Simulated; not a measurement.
# HgI2 (model structure) sheet: optical absorption

A sheet has no bulk dielectric constant, so the results for HgI2 (model structure) are given per area. The cell was made here by substitution or stacking, whether or not such a phase is known.

Calculated with an electronic-structure code; DFT, PBE, plane-wave PAW, default files, scalar-relativistic, independent-particle optical response without local fields.

## (1) The structure

The cell holds 3 atoms: 1 Hg and 2 I. Cell: a = 4.240 Å, b = 4.240 Å, c = 30.469 Å, α = 90.0°, β = 90.0°, γ = 60.0°. All Cd replaced by Hg in a single layer of CdI2. Vacuum lies along c. The height across the vacuum is the one that the program set for its solve, not the one typed.

## (2) Relaxation

The structure was built or cut out here, so it is relaxed before any spectrum is computed.

This step: DFT, PBE, plane-wave PAW, default files, scalar-relativistic, relaxation.

Contents of input.yaml:

```yaml
crystal:
  lattice:
    - [4.23954616, 0.0, 0.0]
    - [2.11977308, 3.67155468, 0.0]
    - [0.0, 0.0, 19.42214369]
  atoms:
    - { symbol: Hg, position: [0.0, 0.0, 0.49998599] }
    - { symbol: I, position: [0.66666667, 0.66666667, 0.41415565] }
    - { symbol: I, position: [0.33333333, 0.33333333, 0.58584435] }
  periodic: [true, true, false]
kpoints:
  mp_grid: { grid: [7, 7, 1] }
scf:
  occupations: { method: fermi_dirac, width: 0.05 }
hamiltonian:
  xc: pbe
  pseudopotentials: { kind: paw }
output:
  forces: true
  stress: true
relax:
  f_tol: 0.02
  max_steps: 50
  cell: {}
```

The run is started by

```console
> dft run input.yaml --threads 4 --pin off --max-ram 8192MiB --backend cpu --events-out ev --progress --plain --runs-dir out
```

Numbers of over 12 decimals in the logs are rounded to 6 here.

What it wrote:

```text
Warning: crystal.periodic: the lattice vector that does not repeat stood 0.000° off the slab's normal, 19.422 Å along it as the deck builds it. The run solves the slab on a vector along the normal, 30.469 Å long, with every atom where it was (on the deck's vector they left 16.09 Å outside them, and the widest stretch free of ions among them is 1.67 Å). A fractional position that the run reports is one of the run's ce [...]
Warning: the atoms were moved onto the symmetric positions of the space group found under crystal.symmetry.tolerance 1.0e-5 (fractional; no operation is sought that the atoms, as they stand in a round, miss by more than twice it, and no atom is moved by as much as it), and the run uses the moved positions. Before a round's move an operation carried an atom to 3.63e-4 Å from where it should land, the largest such dist [...]
crystal.periodic: the lattice vector that does not repeat stood 0.000° off the slab's normal, 19.422 Å along it as the deck builds it. The run solves the slab on a vector along the normal, 30.469 Å long, with every atom where it was (on the deck's vector they left 16.09 Å outside them, and the widest stretch free of ions among them is 1.67 Å). A fractional position that the run reports is one of the run's cell, which [...]
Engine: dft, x86_64-unknown-linux-gnu
Pseudopotentials: kind: paw
Pseudopotential: Hg, paw, valence charge 20, recommended cutoff 420 eV (normal), Hg.paw
Pseudopotential: I, paw, valence charge 17, recommended cutoff 420 eV (normal), I.paw
Functional definition: PBE
  parameter kappa = 0.804
  parameter beta = 0.066725
  exchange = pbe_x(kappa = kappa, mu = beta*pi^2/3)
  correlation = pbe_c(beta = beta)
Crystal: 3 atoms, lattice volume = 474.274 Å³
Basis set: ecut = 420 eV, 9215 PW (Γ), exchange–correlation on 60×60×432 points (8 copies of the dense FFT grid, shifted against one another)
Bands: 33, of which v1, the nominal top of the filled ones, is band 27 counted from 1 (26 counted from 0)
Symmetry: 12 space group operations
Space group: P-3m1 (ITA 164), of the structure as read, at distance tolerance 7.8e-5 Å
k-points: 8 of 49
Non-local potential: Hg, projectors of the file, l = 0: 3, l = 1: 2, l = 2: 2, l = 3: 1
Non-local potential: I, projectors of the file, l = 0: 2, l = 1: 2, l = 2: 2, l = 3: 2
PAW form: soft (Blöchl's): semilocal exchange-correlation on the pseudo side does not see the compensation charge
PAW one-centre angular grid: Hg, 590 points (default); XC on 64 Gauss nodes
PAW one-centre angular grid: I, 590 points (default); XC on 64 Gauss nodes
Initial density: superposition of atomic densities (neutral atoms: chi_scale 0, normalization atom), corrected by the library's trained network
Initial wavefunctions: pseudopotential atomic-orbital guess
Functional: x = pbe(κ = 0.804, μ = 0.219515), c = pbe(β = 0.066725)
SCF iter   1: F=—  HF=-28839.834591 eV  |F-HF|=—  |Δ(HF+E_count)|=         —  Δρ=5.40e-4  dr2=2.81e-3  ethr=1.77e-3  ⟨swp⟩=18.4  Hψ=1947  notcnv=0  defer=3
preconditioner: auto → Resta (q_TF=auto, 1.899 Å⁻¹)  ε∞=1.7  [insulator: Δε(μ)=1.588 eV  Ē_g=10.610 eV  σ=0.050 eV  W_gap=1.00  n_scr=60 (ndim 8)  ℏωp=8.7 eV  f_vac=0.766  D(μ)=0.00/eV (n_scr^D=0)  ε∞_Penn≈1.7  vacuum switching on, ρ_ref=8.2e-3 e/Å³]
SCF iter   2: F=—  HF=-28839.840839 eV  |F-HF|=—  |Δ(HF+E_count)|=   6.25e-3  Δρ=3.28e-4  dr2=5.90e-4  ethr=5.20e-6  ⟨swp⟩=4.0  Hψ=779  notcnv=0  defer=10
SCF iter   3: F=—  HF=-28839.840915 eV  |F-HF|=—  |Δ(HF+E_count)|=   7.57e-5  Δρ=1.60e-4  dr2=7.05e-5  ethr=1.09e-6  ⟨swp⟩=3.8  Hψ=571  notcnv=0  defer=10
SCF iter   4: F=—  HF=-28839.840963 eV  |F-HF|=—  |Δ(HF+E_count)|=   4.85e-5  Δρ=4.21e-5  dr2=6.17e-6  ethr=1.31e-7  ⟨swp⟩=3.6  Hψ=605  notcnv=0  defer=10
SCF iter   5: F=—  HF=-28839.840971 eV  |F-HF|=—  |Δ(HF+E_count)|=   7.55e-6  Δρ=1.61e-5  dr2=1.49e-6  ethr=1.14e-8  ⟨swp⟩=2.5  Hψ=491  notcnv=0  defer=10
SCF iter   6: F=-28839.840973 eV  HF=-28839.840973 eV  |F-HF|=7.56e-8  |Δ(HF+E_count)|=   1.56e-6  Δρ=4.16e-6  dr2=8.90e-8  ethr=1.85e-10  ⟨swp⟩=5.4  Hψ=1416  notcnv=0
SCF 1 converged in 6 iterations: F = -28839.840973 eV  dr2 = 8.90e-8
  greatest PAW one-centre occupation: 1.000 electrons in one spin orbital (limit 2), on the Hg atom at site 0 (counted from 0), in its partial waves of l = 0
relax step   1: F+E_penalty+E_count = -28839.84097259 eV  Δ(F+E_penalty+E_count) = +0.000e0 eV  max|allowed force component| = 6.882e-1 eV/Å  Δτ_max = 0.0000 Å  P = +2.547 N/m  Ω = 474.274 Å³  fix = [c, alpha, beta]  reactions: c +0.000 N/m  (6 SCF iters, dr2 threshold 1.00e-7 eV, accepted)
Crystal: 3 atoms, lattice volume = 483.181 Å³
Basis set: ecut = 420 eV, 9443 PW (Γ), exchange–correlation on 60×60×432 points (8 copies of the dense FFT grid, shifted against one another)
Initial density: handed on by an earlier stage of this run
Initial wavefunctions: those handed on with the density
iter 1 solved again at ethr=3.14e-5 eV; its pass at ethr=3.10e-3 eV (dr2=1.70e-2 eV) is discarded
SCF iter   1: F=—  HF=-28839.921258 eV  |F-HF|=—  |Δ(HF+E_count)|=         —  Δρ=2.39e-3  dr2=1.60e-2  ethr=3.14e-5  ⟨swp⟩=4.0  Hψ=1869  notcnv=0
preconditioner: auto → Resta (q_TF=auto, 1.894 Å⁻¹)  ε∞=1.7  [insulator: Δε(μ)=1.256 eV  Ē_g=10.273 eV  σ=0.050 eV  W_gap=1.00  n_scr=72 (ndim 8)  ℏωp=8.6 eV  f_vac=0.754  D(μ)=0.00/eV (n_scr^D=0)  ε∞_Penn≈1.7  vacuum switching on, ρ_ref=7.7e-3 e/Å³]
SCF iter   2: F=—  HF=-28839.918626 eV  |F-HF|=—  |Δ(HF+E_count)|=   2.63e-3  Δρ=1.15e-3  dr2=3.21e-3  ethr=2.96e-5  ⟨swp⟩=2.2  Hψ=335  notcnv=0
SCF iter   3: F=—  HF=-28839.918765 eV  |F-HF|=—  |Δ(HF+E_count)|=   1.39e-4  Δρ=1.91e-4  dr2=1.43e-4  ethr=5.94e-6  ⟨swp⟩=3.0  Hψ=509  notcnv=0
SCF iter   4: F=—  HF=-28839.918676 eV  |F-HF|=—  |Δ(HF+E_count)|=   8.90e-5  Δρ=5.54e-5  dr2=3.48e-5  ethr=2.65e-7  ⟨swp⟩=2.9  Hψ=494  notcnv=0
SCF iter   5: F=—  HF=-28839.918675 eV  |F-HF|=—  |Δ(HF+E_count)|=   7.34e-7  Δρ=2.15e-5  dr2=4.79e-6  ethr=6.45e-8  ⟨swp⟩=3.0  Hψ=487  notcnv=0
SCF iter   6: F=-28839.918675 eV  HF=-28839.918675 eV  |F-HF|=2.34e-7  |Δ(HF+E_count)|=   1.76e-7  Δρ=5.58e-6  dr2=1.45e-7  ethr=5.56e-10  ⟨swp⟩=5.4  Hψ=1327  notcnv=0
SCF 2 converged in 6 iterations: F = -28839.918675 eV  dr2 = 1.45e-7
relax step   2: F+E_penalty+E_count = -28839.91867499 eV  Δ(F+E_penalty+E_count) = -7.770e-2 eV  max|allowed force component| = 3.210e-1 eV/Å  Δτ_max = 0.1948 Å  P = +0.118 N/m  Ω = 483.181 Å³  energy of the carried Pulay correction = -3.199e-4 eV  fix = [c, alpha, beta]  reactions: c +0.000 N/m  (6 SCF iters, dr2 threshold 3.00e-7 eV, accepted)
Crystal: 3 atoms, lattice volume = 491.341 Å³
Basis set: ecut = 420 eV, 9587 PW (Γ), exchange–correlation on 60×60×432 points (8 copies of the dense FFT grid, shifted against one another)
iter 1 solved again at ethr=8.05e-6 eV; its pass at ethr=3.10e-3 eV (dr2=4.35e-3 eV) is discarded
SCF iter   1: F=—  HF=-28839.954565 eV  |F-HF|=—  |Δ(HF+E_count)|=         —  Δρ=1.08e-3  dr2=4.39e-3  ethr=8.05e-6  ⟨swp⟩=3.5  Hψ=1763  notcnv=0
preconditioner: auto → Resta (q_TF=auto, 1.888 Å⁻¹)  ε∞=1.7  [insulator: Δε(μ)=1.391 eV  Ē_g=10.345 eV  σ=0.050 eV  W_gap=1.00  n_scr=72 (ndim 8)  ℏωp=8.5 eV  f_vac=0.760  D(μ)=0.00/eV (n_scr^D=0)  ε∞_Penn≈1.7  vacuum switching on, ρ_ref=7.8e-3 e/Å³]
SCF iter   2: F=—  HF=-28839.953587 eV  |F-HF|=—  |Δ(HF+E_count)|=   9.78e-4  Δρ=5.08e-4  dr2=7.94e-4  ethr=8.05e-6  ⟨swp⟩=2.0  Hψ=327  notcnv=0
SCF iter   3: F=—  HF=-28839.953503 eV  |F-HF|=—  |Δ(HF+E_count)|=   8.39e-5  Δρ=1.71e-4  dr2=2.08e-4  ethr=1.47e-6  ⟨swp⟩=2.8  Hψ=386  notcnv=0
SCF iter   4: F=—  HF=-28839.953358 eV  |F-HF|=—  |Δ(HF+E_count)|=   1.45e-4  Δρ=4.89e-5  dr2=7.65e-6  ethr=3.84e-7  ⟨swp⟩=3.1  Hψ=447  notcnv=0
SCF iter   5: F=—  HF=-28839.953362 eV  |F-HF|=—  |Δ(HF+E_count)|=   3.13e-6  Δρ=1.78e-5  dr2=1.63e-6  ethr=1.42e-8  ⟨swp⟩=3.2  Hψ=532  notcnv=0
SCF iter   6: F=-28839.953361 eV  HF=-28839.953361 eV  |F-HF|=1.14e-8  |Δ(HF+E_count)|=   2.37e-7  Δρ=4.18e-6  dr2=7.94e-8  ethr=5.56e-10  ⟨swp⟩=4.9  Hψ=1314  notcnv=0
SCF 3 converged in 6 iterations: F = -28839.953361 eV  dr2 = 7.94e-8
relax step   3: F+E_penalty+E_count = -28839.95336135 eV  Δ(F+E_penalty+E_count) = -3.469e-2 eV  max|allowed force component| = 6.366e-2 eV/Å  Δτ_max = 0.0807 Å  P = +0.322 N/m  Ω = 491.341 Å³  energy of the carried Pulay correction = -6.078e-4 eV  fix = [c, alpha, beta]  reactions: c +0.000 N/m  (6 SCF iters, dr2 threshold 3.00e-7 eV, accepted)
[...]
relax step   4: F+E_penalty+E_count = -28839.95927124 eV  Δ(F+E_penalty+E_count) = -5.910e-3 eV  max|allowed force component| = 2.398e-2 eV/Å  Δτ_max = 0.0374 Å  P = +0.223 N/m  Ω = 499.845 Å³  energy of the carried Pulay correction = -9.027e-4 eV  fix = [c, alpha, beta]  reactions: c +0.000 N/m  (6 SCF iters, dr2 threshold 2.53e-7 eV, accepted)
[...]
relax step   5: F+E_penalty+E_count = -28839.96028073 eV  Δ(F+E_penalty+E_count) = -1.009e-3 eV  max|allowed force component| = 2.161e-3 eV/Å  Δτ_max = 0.0037 Å  P = +0.022 N/m  Ω = 504.929 Å³  energy of the carried Pulay correction = -1.077e-3 eV  fix = [c, alpha, beta]  reactions: c +0.000 N/m  (5 SCF iters, dr2 threshold 6.97e-8 eV, accepted)
Initial wavefunctions: pseudopotential atomic-orbital guess (no wavefunctions were taken with the density)
iter 1 solved again at ethr=1.39e-6 eV; its pass at ethr=3.10e-3 eV (dr2=7.50e-4 eV) is discarded
SCF iter   1: F=—  HF=-28839.930013 eV  |F-HF|=—  |Δ(HF+E_count)|=         —  Δρ=4.13e-4  dr2=2.86e-5  ethr=1.39e-6  ⟨swp⟩=4.8  Hψ=2632  notcnv=0
preconditioner: auto → Resta (q_TF=auto, 1.880 Å⁻¹)  ε∞=1.7  [insulator: Δε(μ)=1.492 eV  Ē_g=10.293 eV  σ=0.050 eV  W_gap=1.00  n_scr=72 (ndim 8)  ℏωp=8.4 eV  f_vac=0.763  D(μ)=0.00/eV (n_scr^D=0)  ε∞_Penn≈1.7  vacuum switching on, ρ_ref=7.7e-3 e/Å³]
SCF iter   2: F=—  HF=-28839.950280 eV  |F-HF|=—  |Δ(HF+E_count)|=   2.03e-2  Δρ=2.07e-4  dr2=6.68e-6  ethr=5.30e-8  ⟨swp⟩=4.4  Hψ=574  notcnv=0  defer=1
SCF iter   3: F=—  HF=-28839.958673 eV  |F-HF|=—  |Δ(HF+E_count)|=   8.39e-3  Δρ=8.13e-5  dr2=1.66e-6  ethr=1.24e-8  ⟨swp⟩=3.9  Hψ=487  notcnv=0  defer=1
SCF iter   4: F=—  HF=-28839.960859 eV  |F-HF|=—  |Δ(HF+E_count)|=   2.19e-3  Δρ=2.39e-5  dr2=6.16e-7  ethr=3.08e-9  ⟨swp⟩=4.0  Hψ=619  notcnv=0  defer=1
SCF iter   5: F=—  HF=-28839.961131 eV  |F-HF|=—  |Δ(HF+E_count)|=   2.73e-4  Δρ=5.43e-6  dr2=3.35e-8  ethr=1.14e-9  ⟨swp⟩=3.8  Hψ=544  notcnv=0  defer=1
SCF iter   6: F=—  HF=-28839.961158 eV  |F-HF|=—  |Δ(HF+E_count)|=   2.65e-5  Δρ=1.03e-6  dr2=1.50e-9  ethr=6.20e-11  ⟨swp⟩=3.9  Hψ=620  notcnv=0  defer=1
SCF iter   7: F=—  HF=-28839.961160 eV  |F-HF|=—  |Δ(HF+E_count)|=   2.05e-6  Δρ=2.18e-7  dr2=1.77e-10  ethr=2.78e-12  ⟨swp⟩=3.8  Hψ=551  notcnv=0  defer=1
SCF iter   8: F=-28839.961160 eV  HF=-28839.961160 eV  |F-HF|=1.23e-8  |Δ(HF+E_count)|=   1.87e-7  Δρ=5.32e-8  dr2=9.94e-12  ethr=1.00e-12  ⟨swp⟩=7.6  Hψ=1553  notcnv=0
SCF 6 converged in 8 iterations: F = -28839.961160 eV  dr2 = 9.94e-12
relax step   6: F+E_penalty+E_count = -28839.96116019 eV  Δ(F+E_penalty+E_count) = -8.795e-4 eV  max|allowed force component| = 2.265e-3 eV/Å  Δτ_max = 0.0000 Å  P = +0.016 N/m  Ω = 504.929 Å³  fix = [c, alpha, beta]  reactions: c +0.000 N/m  stress off target by 1.56e-2 N/m on what of the cell is left free  SCF on the basis re-selected at this cell (its energy is not comparable with the rows above)  (8 SCF iters)
basis re-selected at this cell: Δ(F+E_penalty+E_count) = -8.795e-4 eV, ΔP = -0.006 N/m vs the last step (what re-selecting the basis moved, of the pressure what is left beyond the Pulay correction that the steps carried, after the strain that the cell walked since its last selection, with what the two solves' SCF thresholds leave and, on support functions, any second-order correction that the steps lacked; it is no m [...]
SCF converged after 8 iterations
Free energy (F): -28839.961160 eV
Harris-Foulkes:  -28839.961160 eV  (|F-HF|=1.23e-8)
Internal energy: -28839.961160 eV  (E = F + TS)
E sigma→0 (E₀):  -28839.961160 eV
Entropy (-TS):   -0.000000 eV (-0.000 meV/atom)
Fermi energy:    -5.455352 eV
--- Per-component energies (eV) ---
  E_band       = -1934.972932
  E_kinetic    = 978.311240
  E_local      = -101416.573088  (includes V_loc(G=0)·N_el)
  E_nonlocal   = -108.158048
  E_hartree    = 50199.908486
  E_xc         = -474.312608
  E_vxc        = -516.412850  (∫ρ·V_xc dr)
  E_paw        = -19575.975376  (= ΣΔE_a)
  E_vpaw       = -1271.957932  (= ΣTr[D̂ρ^β])
  E_aug_tail   = 0.000918  (compensation charges beyond the density's cutoff)
  E_ewald      = 41556.837316
  E_smearing   = -0.000000  (= −TS)
  E_closure    = -0.000000  (closes the sum)
  Σ components = -28839.961160   (vs F -28839.961160, Δ=0.00e0)
--- Forces (eV/Å), atoms counted from 1 ---
  atom   1  Hg    -0.00000000     0.00000000     0.00000000
  atom   2  I      0.00000000     0.00000000     0.00226514
  atom   3  I     -0.00000000    -0.00000000    -0.00226514
  max |Σ_I F_I| component: 4.63e-18 eV/Å
--- 2D stress c σ (N/m, compression-positive) ---
        0.015615       0.000000      -0.000000
        0.000000       0.015615       0.000000
       -0.000000       0.000000       0.000000
  P = ½ c Tr σ = 0.0156 N/m
--- Relaxed structure (5 steps of the walk, 5 accepted, 1 SCFs on fresh bases) ---
  F+E_penalty+E_count = -28839.96116019 eV   max|allowed force component| = 2.265e-3 eV/Å   (the final SCF, on the basis selected at the relaxed cell)
  cell:  # Å, volume = 504.9294 Å³
    - [4.374415, 0.0, 0]
    - [2.187208, 3.788355, 0]
    - [0, 0, 30.469125]
  atoms:
    - { symbol: Hg, position: [0, 0.0, 0.318715] }
    - { symbol: I, position: [0.666667, 0.666667, 0.261602] }
    - { symbol: I, position: [0.333333, 0.333333, 0.375829] }
```

Run time: 4.1 s. Hardware: 4 threads of AMD EPYC 9R45, shared host; peak memory 0.91 GiB; 14 s of CPU time.

With the open boundary the program solves in a cell lengthened to 30.5 Å along the normal; volumes below are of that cell.

Relaxation path:

```csv
step,energy less that of the first step (eV),largest force component (eV/Å),volume (Å³)
1,0.0000,0.6882,474.27
2,-0.0777,0.3210,483.18
3,-0.1124,0.0637,491.34
4,-0.1183,0.0240,499.84
5,-0.1193,0.0022,504.93
6*,-0.1202,0.0023,504.93
```

Relaxation steps marked * repeat the geometry before them on a plane-wave basis chosen anew for their cell, so energy and pressure can jump there.

Forces are held to the 12 operations that the run works with; a distortion that breaks them can't arise in this run.

```csv
cell as run,before,after,change
a (Å),4.240,4.374,+3.2 %
b (Å),4.240,4.374,+3.2 %
```

The atoms that moved most (Å, along periodic axes as changes of fractional coordinates times the final cell, across vacuum about the mean position):

```csv
atom,dx,dy,dz,length
I3,0.000,0.000,0.073,0.073
I2,0.000,0.000,-0.073,0.073
```

The relaxed structure:

```
Hg I
1.0
     4.37442    0.00000    0.00000
     2.18721    3.78835    0.00000
     0.00000    0.00000   30.46913
Hg I
1 2
Cartesian
  0.0000 0.0000 9.7110
  4.3744 2.5256 7.9708
  2.1872 1.2628 11.4512
```

The relaxation ends with a largest force component of 0.0023 eV/Å.

## (3) Ground state and bands

The self-consistent density comes first; it also tells whether there is a gap, which decides the occupations and the need for a Drude term.

This step: DFT, PBE, plane-wave PAW, default files, scalar-relativistic, ground state.

The cell differs from the one that the last finished run ended in (c 30.469 → 18.480 Å).

Contents of input.yaml:

```yaml
crystal:
  lattice:
    - [4.3744154509, 0.0, 0.0]
    - [2.1872077255, 3.7883549072, 0.0]
    - [0.0, 0.0, 18.48]
  atoms:
    - { symbol: Hg, position: [0.0, 0.0, 0.5] }
    - { symbol: I, position: [0.6666666667, 0.6666666667, 0.405832942] }
    - { symbol: I, position: [0.3333333333, 0.3333333333, 0.594167058] }
kpoints:
  mp_grid: { grid: [7, 7, 1] }
  band_path:
    path:
      - [0.0, 0.0, 0.0]
      - [0.0, -0.5, 0.0]
      - [0.33333333, -0.33333333, 0.0]
      - [0.0, 0.0, 0.0]
    npoints: 20
scf:
  occupations: { method: fermi_dirac, width: 0.05 }
  n_extra_bands: 7
hamiltonian:
  xc: pbe
  pseudopotentials: { kind: paw }
output:
  forces: true
  stress: true
  populations: true
  write_bands: true
```

What it wrote:

```text
[...]
Crystal: 3 atoms, lattice volume = 306.248 Å³
Basis set: ecut = 420 eV, 6031 PW (Γ), exchange–correlation on 60×60×250 points (8 copies of the dense FFT grid, shifted against one another)
Bands: 34, of which v1, the nominal top of the filled ones, is band 27 counted from 1 (26 counted from 0)
Symmetry: 12 space group operations
[...]
k-points: 8 of 49
[...]
SCF iter   1: F=—  HF=-28839.959264 eV  |F-HF|=—  |Δ(HF+E_count)|=         —  Δρ=8.15e-4  dr2=7.95e-3  ethr=1.77e-3  ⟨swp⟩=11.0  Hψ=1461  notcnv=0  defer=2
[...]
SCF iter   7: F=-28839.961154 eV  HF=-28839.961154 eV  |F-HF|=6.12e-8  |Δ(HF+E_count)|=   1.44e-7  Δρ=2.76e-6  dr2=8.50e-8  ethr=1.85e-10  ⟨swp⟩=11.5  Hψ=1380  notcnv=0
SCF 1 converged in 7 iterations: F = -28839.961154 eV  dr2 = 8.50e-8
[...]
NSCF: frozen V_eff on 61 k-points
SCF converged after 7 iterations
Free energy (F): -28839.961154 eV
[...]
Internal energy: -28839.961154 eV  (E = F + TS)
E sigma→0 (E₀):  -28839.961154 eV
Entropy (-TS):   -0.000000 eV (-0.000 meV/atom)
Fermi energy:    -0.928906 eV
[...]
--- Forces (eV/Å), atoms counted from 1 ---
  atom   1  Hg     0.00000000     0.00000000     0.00000000
  atom   2  I      0.00000000     0.00000000     0.00224375
  atom   3  I     -0.00000000     0.00000000    -0.00224375
  max |Σ_I F_I| component: 2.31e-18 eV/Å
--- Stress (GPa, compression-positive) ---
        0.008507       0.000000       0.000000
       -0.000000       0.008507       0.000000
        0.000000       0.000000      -0.004205
  P = ⅓ Tr σ = 0.0043 GPa (0.043 kbar)
--- Band table (eV; the first three rows and the last of 8) ---
  k-point 0: bands = [... 23 lower, -2.1869, -2.1869, -1.6740, -1.6740, 0.0700, 2.6815, 4.0792, 4.1877, ... 3 higher]
  k-point 1: bands = [... 23 lower, -2.5139, -2.3678, -2.1664, -1.7133, 0.3950, 3.2433, 3.8185, 4.3205, ... 3 higher]
  k-point 2: bands = [... 23 lower, -2.9632, -2.7519, -2.2150, -1.7841, 0.2547, 3.3376, 4.5012, 4.7591, ... 3 higher]
  k-point 7: bands = [... 23 lower, -3.7775, -3.3794, -2.3053, -2.0599, 0.2670, 4.2035, 4.4332, 5.4416, ... 3 higher]
--- Löwdin populations: 3 sites ---
  site symbol       q [e]
     0     Hg     19.0230
     1      I     17.3808
     2      I     17.3808
  spilling = 0.003988 (of n_electrons = 54.000000)
```

The job ended after 1.4 s (4 threads; peak memory 0.79 GiB; 4.9 s of CPU time).

Read-outs, printed or worked out from the files:

```
free energy                  : -28839.9612 eV
Fermi energy                 : -0.9289 eV
gap by band count            : 1.494 eV
electrons                    : 54
symmetry operations          : 12
gap on the path              : 1.425 eV
least direct gap on the path : 1.590 eV
```

There is a gap, 1.42 eV on the path, so no carriers' term is needed.

Electronic bands along the path, in eV, zero at the Fermi level; v1 is the highest filled band, c1 the lowest empty one:

```csv
point,v4,v3,v2,v1,c1,c2,c3,c4
Γ,-1.26,-1.26,-0.74,-0.74,1.00,3.61,5.01,5.12
halfway,-1.90,-1.73,-1.34,-0.84,1.29,4.25,5.34,5.51
M,-2.26,-2.15,-1.11,-0.91,0.68,4.24,5.48,5.86
halfway,-2.56,-2.33,-1.23,-1.12,1.02,4.89,5.46,5.79
K,-2.89,-2.70,-1.26,-1.26,1.20,5.28,5.28,6.60
halfway,-2.38,-1.71,-1.23,-1.10,1.36,4.88,4.95,5.54
Γ,-1.26,-1.26,-0.74,-0.74,1.00,3.61,5.01,5.12
```

(Continued in part 2 of 2.)

[Logs are printed without paths, hosts, clocks, repeated set-up lines and the standing remarks that a program may print on its own settings, such as how far it seeks lower states.]

[Hosts, paths, dates, database ids (printed as entryN), source tags and the programs' standing remarks are cut or masked in the printed files.]
